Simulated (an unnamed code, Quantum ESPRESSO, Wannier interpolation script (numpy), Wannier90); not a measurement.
# Fe4N: cost and accuracy of the Hall conductivities

Aim: repeat the whole chain for Fe4N with tighter settings, and see what each step buys.

Program: the unnamed code. Level of theory: PBE, plane waves, spinors with spin–orbit coupling; Wannier interpolation. Results are calculated unless marked as measured.

**1. Starting point**

Symmetry: Pm-3m, No. 221, cubic system. Conventional cell: a = 3.674 Å, b = 3.674 Å, c = 3.674 Å, α = 90.00°, β = 90.00°, γ = 90.00°. Fe has 2 N at 1.84 Å nearest. Fe has 12 Fe at 2.60 Å nearest. Nearest to N lie 6 Fe at 1.84 Å. Farther neighbours and most contacts between anions are not listed.

The cell is taken from the Materials Project. The cell comes from a database of computed structures and need not be a phase that has been made.

**2. SCF on spinors, the unnamed code**

Without spin–orbit coupling the anomalous Hall conductivity of a collinear magnet vanishes, so the run uses two-component states. It also sets the energy scale for the windows of the Wannier step. With the coupling on, the direction of the moments lowers the symmetry and decides which components may be finite. A path through the zone is solved too, as a test for the model.

Starting order: parallel moments, majority spin along (0.00, 0.00, 1.00).

File input.yaml:

```yaml
crystal:
  lattice:
    - [3.673673, 0.0, 0.0]
    - [0.0, 3.673673, 0.0]
    - [0.0, 0.0, 3.673673]
  atoms:
    - { symbol: Fe, position: [0.0, 0.5, 0.5], spin: 2.8, spin_axis: [0.0, 0.0, 1.0] }
    - { symbol: Fe, position: [0.5, 0.5, 0.0], spin: 2.8, spin_axis: [0.0, 0.0, 1.0] }
    - { symbol: Fe, position: [0.5, 0.0, 0.5], spin: 2.8, spin_axis: [0.0, 0.0, 1.0] }
    - { symbol: Fe, position: [0.0, 0.0, 0.0], spin: 2.8, spin_axis: [0.0, 0.0, 1.0] }
    - { symbol: "N", position: [0.5, 0.5, 0.5] }
kpoints:
  mp_grid: { grid: [5, 5, 5] }
  band_path:
    path:
      - [0.0, 0.0, 0.0]
      - [0.0, 0.5, 0.0]
      - [0.5, 0.5, 0.0]
      - [0.0, 0.0, 0.0]
      - [0.5, 0.5, 0.5]
      - [0.0, 0.5, 0.0]
    npoints: 15
scf:
  occupations: { method: fermi_dirac, width: 0.05 }
  n_extra_bands: 45
  max_iter: 120
  lower_state_search: "off"
hamiltonian:
  xc: pbe
  pseudopotentials: { kind: nc_fr }
magnetization:
  noncollinear: true
  spin_orbit: true
basis:
  ecutwfc: 860.0
output:
  write_bands: true
  eigenvalues: true
checkpoint:
  write: ck
```

The run is started by

```sh
dft run input.yaml --threads 8 --pin off --max-ram 24576MiB --backend cpu --events-out ev --progress --plain --runs-dir out
```

Numbers of over 12 decimals in the logs are rounded to 6 here.

What it wrote:

```text
Warning: basis.ecutwfc = 860 eV is below the records' recommended 1224.512381 eV, and the density's cutoff is lower with it unless basis.ecutrho_ratio is high enough to keep the records' density cutoff: compare with a run at a higher cutoff
scf.n_extra_bands = 45 over 69 filled bands (N_el = 69.0): the run solves 114 bands
Engine: dft, aarch64-unknown-linux-gnu
Pseudopotentials: kind: nc_fr
[...]
k-point 0: bands = [... 65 lower, 18.4342, 18.4981, 18.5181, 18.5484, 19.2432, 19.2455, 20.8463, 20.8574, ... 41 higher]
  k-point 1: bands = [... 65 lower, 18.3830, 18.4405, 18.7250, 18.7768, 19.2825, 19.3422, 20.5443, 20.5743, ... 41 higher]
  k-point 2: bands = [... 65 lower, 18.4410, 18.4867, 18.9286, 19.1270, 19.1817, 19.2346, 19.6474, 19.7032, ... 41 higher]
  k-point 17: bands = [... 65 lower, 18.3865, 18.4035, 18.6497, 18.9060, 18.9202, 19.5009, 19.5077, 20.3692, ... 41 higher]
[key lines of the parts left out:]
SCF converged after 20 iterations
Magnetization: |M| = 9.0693 μB,  M = (-0.0000, +0.0000, +9.0693) μB
Free energy (F): -13918.478498 eV
Fermi energy:    19.148034 eV
```

It took 52 s on 8 threads of Arm Neoverse V1, shared host; peak memory 2.3 GiB.

This step gave:

```
Fermi energy  : 19.15 eV
magnetization : 9.069 μB
```

The run ends ferromagnetic, in the typed pattern.

The cutoff lies under the one recommended for these potentials, to save time; total energies need not be converged at it.

**3. Overlaps and projections**

Hall sums need up to millions of k-points, far too many to solve directly. Wannier functions carry the Hamiltonian from a coarse mesh to any point. States in the frozen window are kept exactly on the mesh, and the wide outer window gives the s and p orbitals states to project on.

Trial orbitals: Fe 4s, Fe 4p, Fe 3d, N 2s and N 2p (80 spinor functions). The windows are counted from the Fermi energy of the run before: outer to 48.0 eV above it, frozen to 2.0 eV.

input.yaml, the sections that differ from step 2:

```yaml
kpoints:
  mp_grid: { grid: [5, 5, 5] }
checkpoint:
  read: ck
  post_process_only: true
output:
  wannier:
    kmesh: [3, 3, 3]
    projections:
      - { species: Fe, l: s, shell: 4 }
      - { species: Fe, l: p, shell: 4 }
      - { species: Fe, l: d, shell: 3 }
      - { species: "N", l: s, shell: 2 }
      - { species: "N", l: p, shell: 2 }
    seedname: w
    disentanglement: { window: [0.56, 67.15], frozen_window: [0.56, 21.15] }
# crystal, scf, hamiltonian, magnetization, basis: as in step 2
```

What it wrote:

```text
[...]
Fe: the file doesn't list 4p, so it is added from the neutral free atom
[...]
Crystal: 5 atoms, lattice volume = 49.579 Å³
Basis set: ecut = 860 eV, 2897 PW (Γ)
Bands: 114, of which v1, the nominal top of the filled ones, is band 69 counted from 1 (68 counted from 0)
Symmetry: 8 space group operations + 8 with time reversal
[...]
k-points: 18 of 125 (time reversal used)
[...]
--- Band table (eV; the first three rows and the last of 18) ---
  k-point 0: bands = [... 65 lower, 18.4342, 18.4981, 18.5181, 18.5484, 19.2432, 19.2455, 20.8463, 20.8574, ... 41 higher]
  k-point 1: bands = [... 65 lower, 18.3830, 18.4405, 18.7250, 18.7768, 19.2825, 19.3422, 20.5443, 20.5743, ... 41 higher]
  k-point 2: bands = [... 65 lower, 18.4410, 18.4867, 18.9286, 19.1270, 19.1817, 19.2346, 19.6474, 19.7032, ... 41 higher]
  k-point 17: bands = [... 65 lower, 18.3865, 18.4035, 18.6497, 18.9060, 18.9202, 19.5009, 19.5077, 20.3692, ... 41 higher]
[key lines of the parts left out:]
Magnetization: |M| = 9.0693 μB,  M = (+0.0000, -0.0000, +9.0693) μB
Free energy (F): -13918.478498 eV
Fermi energy:    19.148034 eV
```

It took 40 s on 8 threads; peak memory 2.3 GiB; 4.8 min of CPU time.

The run warns that some states missed the solver's threshold; the test on the path below shows whether that reached the model.

The run wrote the overlaps, projections and energies for the next step.

**4. Berry-phase sums**

The Berry curvature peaks sharply where spin–orbit coupling splits states near the Fermi energy, so the sum is repeated on finer meshes, and a temperature smooths the occupation step.

A script picks the subspace from the projections, lowers the spread by a short descent, and takes spin and orbital operators from the orthonormalised projections. Pairs of states closer than 0.02 eV are damped in the spin and orbital sums (the key broadening serves the optics alone). Meshes are rounded to multiples of the Wannier mesh, and the results are averaged over the point group, which imposes its zeros and equalities. The tops of the windows are set anew from the energies on the Wannier mesh. The key l_leaves_out drops the listed p shells from the orbital operator. Vectors are given as (σ_yz, σ_zx, σ_xy). The axis is that of the majority spin, which the programs print as a positive magnetization (up less down electrons); the magnetic moment of electrons points against their spin, so papers that count along it give the other sign.

File berry.in:

```
seed = w
model = projections
fermi_energy = 19.14803
temperature = 300
threads = 8
electrons = 37
moments = 0.000 0.000 2.009  0.000 -0.000 2.009  -0.000 -0.000 2.009  -0.000 0.000 2.837  -0.000 -0.000 0.829
meshes = 27 27 27  57 57 57  87 87 87
reduce_mesh = true
outer_window = 0.56 67.09
frozen_window = 0.56 21.15
subspace_iterations = 15
spread_steps = 150
start = atomic
l_leaves_out = 5 6 7 8  # p shells of the metals
broadening = 0.1
plane = -0.5 -0.5 -0.0  1 0 0  0 1 0
plane_points = 61
node_window = 0.2
node_mesh = 10
tight_binding_limit = true
bands_file = bands.tsv
path = 0 0 0  0 0.5 0  0.5 0.5 0  0 0 0  0.5 0.5 0.5  0 0.5 0
check_window = 1.5
```

The run is started by

```sh
python berry.py berry.in
```

What it wrote:

```text
Wannier interpolation of Berry-phase quantities

 bands 178, functions 80, k-points 27 (3 3 3), neighbours 6
 states in the outer window: 142 to 145; frozen: 45 to 47
 subspace: Omega_I = 41.3702 A^2 after 15 iterations; least singular value of the projections 7.70e-02; spread descent 150 steps; share on the trial orbitals 0.9864
 total spread 53.2901 A^2
   n      centre (A)                     spread (A^2)
   1    0.0019    1.2343    1.8380     0.7936
   2    0.4690    1.8097    1.7797     0.8295
   3    1.8363    2.4415   -0.0022     0.7941
   4    1.8440    2.4461   -0.1398     0.8125
   5    2.4383    0.0258    1.8352     0.7937
   6    1.7939    0.4713    1.8599     0.8444
[...]
sums are averaged over 16 operations of the point group (8 with time reversal)
 Fermi level of the model for 37 electrons at 300 K: 19.1394 eV (-9 meV from the typed one)

 bands on the path within 1.5 eV of the Fermi level: miss against the run's own, r.m.s. 25.9 meV, largest 278 meV (2394 levels)
 model ready after 73 s

 anomalous Hall conductivity at the Fermi level (S/cm)
   mesh            T = 0: yz          zx          xy    |  T: yz          zx          xy       seconds   points summed
   27   27   27          0.0         0.0      -695.6  |         0.0         0.0     -1205.7      55.6     19683
   57   57   57          0.0         0.0     -1382.1  |         0.0         0.0     -1780.0      42.0     14850
   87   87   87          0.0         0.0     -1353.0  |         0.0         0.0     -1577.7     135.8     48600
 mesh 27 27 27: spin Hall z:xy x:yz y:zx      19.2    -108.7    -153.2; orbital    2090.2    2059.7    2136.2; Nernst   0.000   0.000  -0.776
 mesh 57 57 57: spin Hall z:xy x:yz y:zx      28.1    -108.8    -131.2; orbital    2090.5    2045.0    2104.3; Nernst   0.000   0.000   3.686
 mesh 87 87 87: spin Hall z:xy x:yz y:zx      21.2    -102.4    -123.7; orbital    2108.8    2066.8    2118.8; Nernst   0.000   0.000   1.761
 without the off-diagonal position elements, mesh 57 57 57, at T:         0.0         0.0     -1784.6
 largest part removed by the averaging on the shifted mesh 27 27 27 (noise of model and mesh): ahc 53, shc 24, ohc 177

 at the Fermi level, T = 300 K: states below 37.000, density of states 6.941 /eV a cell
 anomalous Nernst conductivity yz zx xy (A/(m K)):     0.000     0.000     1.761
 plasma energies xx yy zz (eV):    4.363    4.363    4.361
 spin moment of the model (muB):    0.000    0.000    9.138
 orbital moment about the atoms (muB):   0.0000   0.0000   0.2606
 spin Hall conductivity ((hbar/e) S/cm); rows current, columns field
   x         0.0        0.0        0.0
             0.0        0.0     -102.4
             0.0      123.7        0.0
   y         0.0        0.0      102.4
             0.0        0.0        0.0
          -123.7        0.0        0.0
   z         0.0       21.2        0.0
           -21.2        0.0        0.0
             0.0        0.0        0.0
 orbital (atom-centred) Hall conductivity ((hbar/e) S/cm); rows current, columns field
   x         0.0        0.0        0.0
             0.0        0.0     2066.8
             0.0    -2118.8        0.0
   y         0.0        0.0    -2066.8
             0.0        0.0        0.0
          2118.8        0.0        0.0
   z         0.0     2108.8        0.0
         -2108.8        0.0        0.0
             0.0        0.0        0.0
[...]
curvature map on 61 x 61 points: largest |Omega| x y z (A^2)      116.1      112.5      125.7

 touching points of neighbouring bands within 0.2 eV: 40 found (39 s; the search isn't exhaustive)
    k (fractional)              lower band  E-EF (eV)  Chern number
  -0.0158  -0.2854   0.3157       38       0.021 line or unresolved
  -0.0063   0.3173  -0.2735       38       0.007 line or unresolved
  -0.2871  -0.0171   0.3162       38       0.024 line or unresolved
  -0.3070  -0.3092  -0.0421       36      -0.055 line or unresolved
   0.3192  -0.0035  -0.2742       38       0.010 line or unresolved
  -0.2710   0.2768   0.0005       38      -0.018 line or unresolved
  -0.0005  -0.4642  -0.2606       36      -0.084 line or unresolved
  -0.0008  -0.2953  -0.3682       36      -0.099 line or unresolved
  -0.4908  -0.0005  -0.2571       36      -0.085 line or unresolved
  -0.2977  -0.0006  -0.3641       36      -0.099 line or unresolved
  -0.1426  -0.4898   0.0022       38       0.151 line or unresolved
   0.3152  -0.1929  -0.1888       37       0.073 line or unresolved
   0.2469  -0.2433  -0.1026       38       0.028 line or unresolved
  -0.2751  -0.2592   0.3853       38       0.075 line or unresolved
   0.2182  -0.3955  -0.3622       38       0.118 line or unresolved
  -0.2299  -0.1505   0.2036       36       0.028 line or unresolved
  -0.3828   0.2100  -0.3648       38       0.144 line or unresolved
   0.0069  -0.0988   0.1212       38       0.155 line or unresolved
  -0.2931   0.2047  -0.1989       36       0.068 line or unresolved
   0.2136   0.2716   0.2156       36       0.069 line or unresolved
   0.3106   0.3135   0.3226       36      -0.047 line or unresolved
  -0.2932  -0.1022  -0.2697       37       0.040 line or unresolved
  -0.4959   0.2658   0.4691       38      -0.049 line or unresolved
  -0.1784   0.1899   0.2088       36       0.052 line or unresolved
   0.2313   0.0000  -0.0205       38       0.142 line or unresolved
  -0.4726  -0.1426  -0.0014       38       0.148 line or unresolved
   0.4133  -0.2846  -0.2817       38      -0.011 line or unresolved
   0.4916  -0.4947  -0.0793       37       0.138 line or unresolved
  -0.3588  -0.3571   0.2032       38       0.174 line or unresolved
  -0.4999   0.2283   0.2281       37       0.062 line or unresolved
  -0.3823  -0.3905   0.0027       37       0.087 line or unresolved
   0.1937  -0.2923  -0.1996       36       0.063 line or unresolved
   0.0002   0.3003  -0.3612       36      -0.099 line or unresolved
   0.1028   0.2957  -0.2661       37       0.039 line or unresolved
  -0.1799  -0.1708  -0.2187       38       0.057 line or unresolved
   0.1762   0.2669  -0.2082       36       0.053 line or unresolved
  -0.0052  -0.3136  -0.2806       38       0.009 line or unresolved
  -0.2386   0.3221   0.0439       38      -0.002 line or unresolved
  -0.1485  -0.1506   0.2780       38       0.073 line or unresolved
   0.2766  -0.2713  -0.0026       38      -0.017 line or unresolved

 done after 402 s
```

Wall time 6.7 min (8 threads); peak memory 0.94 GiB.

The model follows the run's bands within 1.5 eV of the Fermi energy to 26 meV r.m.s. and 278 meV at worst, inside the 50 and 400 meV that were set as limits.

On the meshes from coarse to fine the Hall conductivity along the spin axis at 300 K reads -1206, -1780 and -1578 S/cm. The last step changes it by about 13 %, so the sum is not converged.

On the meshes from coarse to fine the spin Hall component z:xy at 300 K reads 19, 28 and 21 (hbar/e) S/cm. The value is small, and the last step changes it by about 7.

T = 300 K, mesh [87, 87, 87]. The anomalous Hall conductivity, xy by shift of the Fermi energy, zero at the neutral filling:

```
shift of the Fermi energy (eV)  anomalous Hall conductivity, xy (S/cm)
                         -1.50                                    -709
                         -1.35                                    -879
                         -1.20                                   -77.9
                         -1.05                                    -198
                         -0.95                                    -519
                         -0.80                                    -698
                         -0.65                                    -460
                         -0.50                                    -238
                         -0.35                                    -136
                         -0.20                                   -1111
                         -0.05                                   -1477
                          0.00                                   -1578
                          0.05                                   -1697
                          0.20                                    -916
                          0.35                                    -612
                          0.50                                    -676
                          0.65                                    -869
                          0.80                                    -692
                          0.95                                    -327
                          1.05                                    35.1
                          1.20                                    -441
                          1.35                                    -688
                          1.50                                     210
```

T = 300 K, mesh [87, 87, 87]. Table of spin Hall conductivity, z:xy by shift of the Fermi energy, zero at the neutral filling:

```
shift of the Fermi energy (eV)  spin Hall conductivity, z:xy ((hbar/e) S/cm)
                         -1.50                                          -210
                         -1.35                                          -340
                         -1.20                                           4.3
                         -1.05                                           217
                         -0.95                                           438
                         -0.80                                          87.2
                         -0.65                                          -106
                         -0.50                                         -56.5
                         -0.35                                          -3.2
                         -0.20                                          -240
                         -0.05                                         -78.4
                          0.00                                          21.2
                          0.05                                          27.7
                          0.20                                          -191
                          0.35                                          -168
                          0.50                                          -107
                          0.65                                           -50
                          0.80                                          -239
                          0.95                                          -120
                          1.05                                          42.1
                          1.20                                         -60.6
                          1.35                                          -126
                          1.50                                           207
```

**5. The state with spin–orbit coupling, the unnamed code**

The chain is run anew with the cutoff, the self-consistent mesh, the Wannier mesh and the top of the frozen window raised together, so their effects aren't told apart.

Starting order: parallel moments, majority spin along (0.00, 0.00, 1.00).

input.yaml, the sections that differ from step 3:

```yaml
kpoints:
  mp_grid: { grid: [6, 6, 6] }
  band_path:
    path:
      - [0.0, 0.0, 0.0]
      - [0.0, 0.5, 0.0]
      - [0.5, 0.5, 0.0]
      - [0.0, 0.0, 0.0]
      - [0.5, 0.5, 0.5]
      - [0.0, 0.5, 0.0]
    npoints: 15
basis:
  ecutwfc: 980.0
output:
  write_bands: true
  eigenvalues: true
checkpoint:
  write: ck
# crystal, scf, hamiltonian, magnetization: as in step 3
```

The run is started by

```sh
dft run input.yaml --threads 8 --pin off --max-ram 24576MiB --backend cpu --events-out ev --progress --plain --runs-dir out
```

What it wrote:

```text
[...]
Crystal: 5 atoms, lattice volume = 49.579 Å³
Basis set: ecut = 980 eV, 3407 PW (Γ)
Bands: 114, of which v1, the nominal top of the filled ones, is band 69 counted from 1 (68 counted from 0)
Symmetry: 8 space group operations + 8 with time reversal
[...]
k-points: 40 of 216 (time reversal used)
[...]
k-point 0: bands = [... 65 lower, 18.4841, 18.5404, 18.5605, 18.5908, 19.2763, 19.2785, 20.9062, 20.9202, ... 41 higher]
  k-point 1: bands = [... 65 lower, 18.3764, 18.4663, 18.6709, 18.7225, 19.2921, 19.3774, 20.7421, 20.7515, ... 41 higher]
  k-point 2: bands = [... 65 lower, 18.4010, 18.4556, 18.9946, 19.0492, 19.0771, 19.2825, 19.9042, 19.9542, ... 41 higher]
  k-point 39: bands = [... 65 lower, 18.3736, 18.3760, 18.4764, 18.4877, 18.5186, 18.8534, 18.8580, 20.6103, ... 41 higher]
[key lines of the parts left out:]
SCF converged after 15 iterations
Magnetization: |M| = 9.2901 μB,  M = (+0.0000, +0.0000, +9.2901) μB
Free energy (F): -13922.382387 eV
Fermi energy:    19.103819 eV
```

Elapsed: 80 s, on 8 threads; peak memory 2.6 GiB; 10 min of CPU time.

Read from the output:

```
Fermi energy  : 19.10 eV
magnetization : 9.290 μB
```

The run ends ferromagnetic, in the typed pattern.

Against the run before, the free energy moves by -781 meV an atom.

(Continued in part 2 of 3.)

[Logs and program files are shortened in this print: banners, set-up blocks, solver, clock and traceback lines can be left out without a mark of their own.]

[Logs are printed without paths, hosts, clocks, repeated set-up lines and the standing remarks that a program may print on its own settings, such as how far it seeks lower states.]

[Hosts, paths, dates, database ids (printed as entryN), source tags and the programs' standing remarks are cut or masked in the printed files.]

[Where a cell is said to come from a database of computed structures, the database is the Materials Project.]

[Lattice constants of own cells that a recipe calls measured were typed without a cited source.]

[This study's Quantum ESPRESSO runs used version 7.5.]
